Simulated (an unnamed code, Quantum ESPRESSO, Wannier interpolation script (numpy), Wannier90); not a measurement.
# TaW: spin Hall conductivity from Wannier functions, part 2 of 2

Wanted: a Wannier model of TaW with spin–orbit coupling and its spin Hall conductivity.

unnamed code; PBE, plane waves, spinors with spin–orbit coupling; Wannier interpolation.

So far. Step 2 (Self-consistent run): The run, held to time reversal, converged; its Fermi energy lies at 20.32 eV on this program's zero. Step 3 (Overlaps and projections): The run wrote the overlaps, projections and energies for the next step.

## 4. Sums over the zone

Level of this step: Wannier interpolation of PBE plane-wave DFT on spinors with spin-orbit coupling, PAW potentials; rigid bands, intrinsic parts (Wannier interpolation script (numpy)).

The spin Berry curvature peaks sharply where spin–orbit coupling splits states near the Fermi energy, so the sum is repeated on finer meshes, and a temperature smooths the occupation step.

A script picks the subspace from the projections, lowers the spread by a short descent, and takes spin and orbital operators from the orthonormalised projections. Pairs of states closer than 0.02 eV are damped in the spin and orbital sums (the key broadening serves the optics alone). Meshes are rounded to multiples of the Wannier mesh, and the results are averaged over the point group, which imposes its zeros and equalities. The tops of the windows are set anew from the energies on the Wannier mesh. 

The input, berry.in:

```
seed = w
model = projections
fermi_energy = 20.32300
temperature = 100
threads = 2
electrons = 11
meshes = 20 20 12  40 40 24  60 60 36
reduce_mesh = true
outer_window = 11.75 57.14
frozen_window = 11.75 23.32
subspace_iterations = 15
spread_steps = 150
start = atomic
broadening = 0.1
bands_file = bands.tsv
path = 0 0 0  -0.5 0.5 0  -0.37238032 0.62761968 0  0.37238032 0.37238032 0  0 0 0  0 0 0.5
check_window = 1.5
```

Run with:

```console
python berry.py berry.in
```

Log:

```text
Wannier interpolation of Berry-phase quantities

 bands 86, functions 36, k-points 75 (5 5 3), neighbours 8
 states in the outer window: 60 to 68; frozen: 10 to 18
 subspace: Omega_I = 35.7737 A^2 after 15 iterations; least singular value of the projections 4.81e-02; spread descent 150 steps; share on the trial orbitals 0.9900
 total spread 43.7196 A^2
   n      centre (A)                     spread (A^2)
   1   -0.0015   -0.0108    0.0009     1.0453
   2    0.0045   -0.6590   -0.5970     1.3313
   3   -0.0005    0.6321   -0.6080     1.3289
   4    0.0018   -0.5829    0.6312     1.3405
   5   -0.8874   -0.0005   -0.0008     1.3116
   6   -0.8852   -0.0013   -0.0036     1.3165
[...]
sums are averaged over 16 operations of the point group (8 with time reversal)
 Fermi level of the model for 11 electrons at 100 K: 20.2654 eV (-58 meV from the typed one)

 bands on the path within 1.5 eV of the Fermi level: miss against the run's own, r.m.s. 45.7 meV, largest 203 meV (730 levels)
 model ready after 46 s

 anomalous Hall conductivity at the Fermi level (S/cm)
   mesh            T = 0: yz          zx          xy    |  T: yz          zx          xy       seconds   points summed
   20   20   12          0.0         0.0         0.0  |         0.0         0.0         0.0      12.2      4800
   40   40   24          0.0         0.0         0.0  |         0.0         0.0         0.0      21.3      7875
   60   60   36          0.0         0.0         0.0  |         0.0         0.0         0.0      57.1     22575
 mesh 20 20 12: spin Hall z:xy x:yz y:zx    -484.1    -587.4    -483.1; orbital    4039.9    4509.5    4406.1; Nernst   0.000   0.000   0.000
 mesh 40 40 24: spin Hall z:xy x:yz y:zx    -501.1    -605.6    -517.9; orbital    4076.8    4573.0    4380.1; Nernst   0.000   0.000   0.000
 mesh 60 60 36: spin Hall z:xy x:yz y:zx    -519.8    -590.0    -509.7; orbital    4086.6    4570.4    4389.5; Nernst   0.000   0.000   0.000
 largest part removed by the averaging on the shifted mesh 20 20 12 (noise of model and mesh): ahc 4, shc 69, ohc 96

 at the Fermi level, T = 100 K: states below 10.999, density of states 1.532 /eV a cell
[...]
plasma energies xx yy zz (eV):    7.667    7.479    7.477
[...]
spin Hall conductivity ((hbar/e) S/cm); rows current, columns field
   x         0.0        0.0        0.0
             0.0        0.0     -590.0
             0.0      512.9        0.0
   y         0.0        0.0      692.4
             0.0        0.0        0.0
          -509.7        0.0        0.0
   z         0.0     -519.8        0.0
           756.6        0.0        0.0
             0.0        0.0        0.0
 orbital (atom-centred) Hall conductivity ((hbar/e) S/cm); rows current, columns field
   x         0.0        0.0        0.0
             0.0        0.0     4570.4
             0.0    -4772.5        0.0
   y         0.0        0.0    -4267.8
             0.0        0.0        0.0
          4389.5        0.0        0.0
   z         0.0     4086.6        0.0
         -4408.2        0.0        0.0
             0.0        0.0        0.0
[...]
done after 136 s
```

Wall time 2.3 min (2 threads of Arm Neoverse N1, shared host); peak memory 0.44 GiB.

Counting electrons on the dense mesh moves the Fermi energy by -58 meV from the typed one; the mesh and smearing of the self-consistent run and the miss of the model all enter. All sums of the script use the moved value.

The model follows the run's bands within 1.5 eV of the Fermi energy to 46 meV r.m.s. and 203 meV at worst, inside the 50 and 400 meV that were set as limits.

Wannier model against the run's bands. Electronic bands along the path, in eV, zero at the Fermi level of the self-consistent run; # counts the bands kept:

```
          point     #7     #8     #9    #10    #11    #12   #13   #14
              Γ  -0.21  -0.21  -0.02  -0.02   0.47   0.47  1.56  1.56
0.47 of the way  -1.22  -1.22  -0.84  -0.84   0.02   0.03  1.35  1.35
              Y  -2.32  -2.32   1.00   1.01   3.52   3.52  4.79  4.80
0.47 of the way  -2.32  -2.32   0.64   0.65   3.65   3.66  4.54  4.54
             C0  -2.35  -2.34  -0.26  -0.26   2.70   2.70  3.40  3.40
0.53 of the way  -1.72  -1.72  -1.33  -1.32  -0.84  -0.83  2.33  2.34
             Σ0  -2.35  -2.35  -0.27  -0.26   2.70   2.70  3.40  3.40
0.53 of the way  -0.78  -0.78   0.03   0.04   0.06   0.08  0.48  0.50
              Γ  -0.21  -0.21  -0.02  -0.02   0.47   0.47  1.56  1.56
0.47 of the way  -0.21  -0.19  -0.07  -0.06   0.30   0.33  0.59  0.59
              Z  -0.93  -0.89  -0.67  -0.67  -0.21  -0.19  2.00  2.00
```

The same for DFT:

```
point     #7     #8     #9    #10    #11    #12   #13   #14
    Γ  -0.21  -0.21  -0.02  -0.02   0.47   0.47  1.56  1.56
    Y  -2.29  -2.29   1.21   1.21   3.48   3.48  4.58  4.58
   C0  -2.32  -2.32  -0.32  -0.32   2.62   2.62  3.34  3.34
   Σ0  -2.32  -2.32  -0.32  -0.32   2.62   2.62  3.34  3.34
    Γ  -0.21  -0.21  -0.02  -0.02   0.47   0.47  1.56  1.56
    Z  -0.93  -0.93  -0.67  -0.67  -0.18  -0.18  2.00  2.00
```

On the meshes from coarse to fine the spin Hall component z:xy at 100 K reads -484, -501 and -520 (hbar/e) S/cm. The last step changes it by about 4 %, in the same direction as the step before and not much less, so it is still drifting.

T = 100 K, mesh [60, 60, 36]. Table of spin Hall conductivity by shift of the Fermi energy, zero at the neutral filling; values in (hbar/e) S/cm:

```
shift of the Fermi energy (eV)  z:xy   x:yz   y:zx
                         -1.50  -577   -396   -354
                         -1.40  -619   -404   -448
                         -1.35  -570   -425   -523
                         -1.25  -540   -592   -714
                         -1.20  -640   -688   -902
                         -1.10  -665   -712  -1136
                         -1.00  -382   -682   -861
                         -0.95  -243   -565   -445
                         -0.85  -107   -374    -81
                         -0.75  -124   -224   59.2
                         -0.70  -215   -182   -114
                         -0.60  -464   -171   -138
                         -0.55  -608   -149  -84.5
                         -0.45  -745   -195   -109
                         -0.35  -646   -199   -158
                         -0.30  -622   -198   -198
                         -0.20  -518   -215   -282
                         -0.10  -432   -379   -366
                         -0.05  -467   -495   -436
                          0.00  -520   -590   -510
                          0.05  -597   -681   -603
                          0.10  -670   -750   -666
                          0.20  -849   -858   -905
                          0.30  -945   -927  -1052
                          0.35  -960   -961  -1086
                          0.45  -996  -1007  -1134
                          0.55  -969   -952  -1123
                          0.60  -910   -915  -1035
                          0.70  -888   -784   -956
                          0.75  -911   -698   -823
                          0.85  -925   -819   -753
                          0.95  -952   -793   -740
                          1.00  -912   -798   -976
                          1.10  -800   -778   -840
                          1.20  -719   -779   -777
                          1.25  -694   -752   -766
                          1.35  -627   -748   -756
                          1.40  -617   -713   -712
                          1.50  -608   -666   -701
```

Lorentzian half width 0.1 eV; sound only where both levels lie in the frozen window. Table of interband conductivity by photon energy:

```
photon energy (eV)  Re xx (S/cm)  Re yy (S/cm)  Re zz (S/cm)
             0.000          1238          1434          1588
             0.200          2062          2471          2873
             0.400          1945          2236          3912
             0.600          2231          2087          3646
             0.800          2353          2175          3046
             1.000          2697          2330          3130
             1.200          3207          2765          3484
             1.400          3994          3501          4184
             1.600          5193          4458          5423
             1.800          6086          5121          6140
             2.000          6398          5460          6577
             2.200          6751          5739          6954
             2.400          7019          6246          7445
             2.600          7188          6748          7776
             2.800          7568          7294          7931
             3.000          7992          7717          7938
             3.200          8249          8146          7651
             3.400          8134          8576          7383
             3.600          7913          8258          7231
             3.800          7607          7744          7220
             4.000          7583          7617          7407
             4.200          7984          7812          7820
             4.400          9201          8389          8656
             4.600         10192          9220          9543
             4.800         11256         10663         10980
             5.000         12521         13056         12848
             5.200         12421         13620         13882
             5.400         12518         13463         15454
             5.600         12943         12638         14572
             5.800         11870         11447         12418
             6.000         10945         10275         10735
```

## 5. A variant

One choice of the model is changed to see whether the results hang on it: a higher frozen window.

Changes to berry.in since step 4:

```diff
@@ -6,6 +6,5 @@
 electrons = 11
-meshes = 20 20 12  40 40 24  60 60 36
+meshes = 20 20 12  40 40 24
 reduce_mesh = true
 outer_window = 11.75 57.14
-frozen_window = 11.75 23.32
 subspace_iterations = 15
@@ -14,2 +13,3 @@
 broadening = 0.1
+frozen_window = 11.75 26.32
 bands_file = bands.tsv
```

Run with:

```console
python berry.py berry.in
```

Log:

```text
Wannier interpolation of Berry-phase quantities

 bands 86, functions 36, k-points 75 (5 5 3), neighbours 8
 states in the outer window: 60 to 68; frozen: 18 to 24
 subspace: Omega_I = 35.9592 A^2 after 15 iterations; least singular value of the projections 4.81e-02; spread descent 47 steps; share on the trial orbitals 0.9898
 total spread 58.8045 A^2
   n      centre (A)                     spread (A^2)
   1    0.0000    0.0000    0.0000     1.7258
   2    0.0003   -0.0001    0.0000     1.7258
   3    0.0000    0.0000   -0.0001     2.4937
   4    0.0000    0.0000    0.0000     2.4937
   5    0.0000    0.0000    0.0000     2.4232
   6   -0.0004    0.0000    0.0000     2.4232
[...]
sums are averaged over 16 operations of the point group (8 with time reversal)
 Fermi level of the model for 11 electrons at 100 K: 20.2833 eV (-40 meV from the typed one)

 bands on the path within 1.5 eV of the Fermi level: miss against the run's own, r.m.s. 31.1 meV, largest 134 meV (730 levels)
 model ready after 18 s

 anomalous Hall conductivity at the Fermi level (S/cm)
   mesh            T = 0: yz          zx          xy    |  T: yz          zx          xy       seconds   points summed
   20   20   12          0.0         0.0         0.0  |         0.0         0.0         0.0      11.7      4800
   40   40   24          0.0         0.0         0.0  |         0.0         0.0         0.0      19.4      7875
 mesh 20 20 12: spin Hall z:xy x:yz y:zx    -522.0    -508.9    -487.5; orbital    4129.5    4448.3    4444.0; Nernst   0.000   0.000   0.000
 mesh 40 40 24: spin Hall z:xy x:yz y:zx    -526.3    -588.1    -522.9; orbital    4160.7    4518.7    4432.3; Nernst   0.000   0.000   0.000
 largest part removed by the averaging on the shifted mesh 20 20 12 (noise of model and mesh): ahc 0, shc 44, ohc 116

 at the Fermi level, T = 100 K: states below 10.988, density of states 1.645 /eV a cell
[...]
plasma energies xx yy zz (eV):    7.498    7.544    7.543
[...]
spin Hall conductivity ((hbar/e) S/cm); rows current, columns field
   x         0.0        0.0        0.0
             0.0        0.0     -588.1
             0.0      518.8        0.0
   y         0.0        0.0      753.0
             0.0        0.0        0.0
          -522.9        0.0        0.0
   z         0.0     -526.3        0.0
           762.3        0.0        0.0
             0.0        0.0        0.0
 orbital (atom-centred) Hall conductivity ((hbar/e) S/cm); rows current, columns field
   x         0.0        0.0        0.0
             0.0        0.0     4518.7
             0.0    -4700.5        0.0
   y         0.0        0.0    -4240.6
             0.0        0.0        0.0
          4432.3        0.0        0.0
   z         0.0     4160.7        0.0
         -4402.7        0.0        0.0
             0.0        0.0        0.0
[...]
done after 49 s
```

Run time: 49 s. Hardware: 2 threads; peak memory 0.39 GiB; 82 s of CPU time.

Read from the output:

* gauge-invariant spread: 35.96 Å²
* miss along the path near the Fermi energy, r.m.s.: 0.03111 eV
* miss along the path near the Fermi energy, largest: 0.1335 eV
* total spread: 58.80 Å²

On the same mesh the spin Hall value goes from -501 to -526 (hbar/e) S/cm, a change of 5.0 %, so on this mesh it hardly hangs on this choice.

## 6. A changed input

One choice of the model is changed to see whether the results hang on it: a narrow outer window.

Changes to berry.in since step 5:

```diff
@@ -8,3 +8,3 @@
 reduce_mesh = true
-outer_window = 11.75 57.14
+frozen_window = 11.75 23.32
 subspace_iterations = 15
@@ -13,3 +13,3 @@
 broadening = 0.1
-frozen_window = 11.75 26.32
+outer_window = 11.75 41.68
 bands_file = bands.tsv
```

Run with:

```console
python berry.py berry.in
```

Log:

```text
Wannier interpolation of Berry-phase quantities

 bands 86, functions 36, k-points 75 (5 5 3), neighbours 8
 states in the outer window: 36 to 40; frozen: 10 to 18
 subspace: Omega_I = 48.7222 A^2 after 15 iterations; least singular value of the projections 4.80e-07; spread descent 150 steps; share on the trial orbitals 0.9832
 total spread 91.7015 A^2
   n      centre (A)                     spread (A^2)
   1   -0.0001    0.0000    0.0041     3.0033
   2    0.0001    0.0000    0.0041     3.0033
   3    0.0000    0.0000    0.0005     4.9479
   4   -0.0001    0.0000    0.0005     4.9475
   5    0.0015    0.0000   -0.0072     4.8387
   6    0.0035   -0.0002   -0.0068     4.8420
[...]
sums are averaged over 16 operations of the point group (8 with time reversal)
 Fermi level of the model for 11 electrons at 100 K: 20.3016 eV (-21 meV from the typed one)

 bands on the path within 1.5 eV of the Fermi level: miss against the run's own, r.m.s. 96.4 meV, largest 324 meV (734 levels)
 model ready after 34 s

 anomalous Hall conductivity at the Fermi level (S/cm)
   mesh            T = 0: yz          zx          xy    |  T: yz          zx          xy       seconds   points summed
   20   20   12          0.0         0.0         0.0  |         0.0         0.0         0.0      11.7      4800
   40   40   24          0.0         0.0         0.0  |         0.0         0.0         0.0      19.5      7875
 mesh 20 20 12: spin Hall z:xy x:yz y:zx    -520.3     117.2    -591.5; orbital    4024.7    4544.4    4334.0; Nernst   0.000   0.000   0.000
 mesh 40 40 24: spin Hall z:xy x:yz y:zx    -572.0      72.9    -638.5; orbital    4097.2    4527.7    4192.7; Nernst   0.000   0.000   0.000
 largest part removed by the averaging on the shifted mesh 20 20 12 (noise of model and mesh): ahc 150, shc 201, ohc 118

 at the Fermi level, T = 100 K: states below 11.000, density of states 1.901 /eV a cell
[...]
plasma energies xx yy zz (eV):    7.682    7.351    7.714
[...]
spin Hall conductivity ((hbar/e) S/cm); rows current, columns field
   x         0.0        0.0        0.0
             0.0        0.0       72.9
             0.0     -221.7        0.0
   y         0.0        0.0      954.3
             0.0        0.0        0.0
          -638.5        0.0        0.0
   z         0.0     -572.0        0.0
           766.6        0.0        0.0
             0.0        0.0        0.0
 orbital (atom-centred) Hall conductivity ((hbar/e) S/cm); rows current, columns field
   x         0.0        0.0        0.0
             0.0        0.0     4527.7
             0.0    -4542.4        0.0
   y         0.0        0.0    -4887.0
             0.0        0.0        0.0
          4192.7        0.0        0.0
   z         0.0     4097.2        0.0
         -4421.7        0.0        0.0
             0.0        0.0        0.0
[...]
done after 66 s
```

It took 66 s on 2 threads; peak memory 0.39 GiB.

This step gave:

```
gauge-invariant spread                             : 48.72 Å²
miss along the path near the Fermi energy, r.m.s.  : 0.09642 eV
miss along the path near the Fermi energy, largest : 0.3238 eV
total spread                                       : 91.70 Å²
```

The miss along the path goes from 46 to 96 meV r.m.s. That is beyond the limits, so its sums don't count.

## 7. By hand

The volume an atom is 16.84 Å³, and its cube root, d = 2.56 Å, serves as a length scale. One conductance quantum over that length gives (e²/h)/d = 3.874×10⁻⁵ S / 2.56×10⁻⁸ cm = 1513 S/cm. The computed -520 (ħ/e) × S/cm is -0.34 of that. For a sample with a resistivity of 50 μΩ cm (σ = 2×10⁴ S/cm, a value assumed for the example) the spin Hall angle, θ = (2e/ħ) σ_s/σ, would be 2 × -520/20000 = -5.2 %; authors who leave out the factor 2 quote half of that.

## 8. What came out

```json
{
  "spin Hall conductivity z:xy (spin:current,field) at 100 K": "-520 (hbar/e) S/cm",
  "orbital Hall conductivity z:xy at 100 K, atom-centred L of all projected shells": "4087 (hbar/e) S/cm",
  "Wannier functions": "36, miss along the path 46 meV r.m.s. near the Fermi energy"
}
```

In words: The spin Hall conductivity z:xy is -520 (hbar/e) S/cm, a sizeable value. Within ±1.0 eV this spin Hall component is largest in size, about -996, with the Fermi energy shifted by 0.50 eV; away from zero shift the mesh wasn't checked. Along the transition series the intrinsic spin Hall conductivity tends to be negative up to about seven s and d electrons an atom and positive beyond, following the sign of L·S. This crystal has 5.5, and its sign follows the trend. Only the intrinsic part is computed; wherever there are carriers, scattering adds side-jump and skew parts of either sign. The cell comes from a database of computed structures and need not be a phase that has been made.

[Logs and program files are shortened in this print: banners, set-up blocks, solver, clock and traceback lines can be left out without a mark of their own.]

[Logs are printed without paths, hosts, clocks, repeated set-up lines and the standing remarks that a program may print on its own settings, such as how far it seeks lower states.]

[Hosts, paths, dates, database ids (printed as entryN), source tags and the programs' standing remarks are cut or masked in the printed files.]

[Where a cell is said to come from a database of computed structures, the database is the Materials Project.]

[Lattice constants of own cells that a recipe calls measured were typed without a cited source.]

[This study's Quantum ESPRESSO runs used version 7.5.]
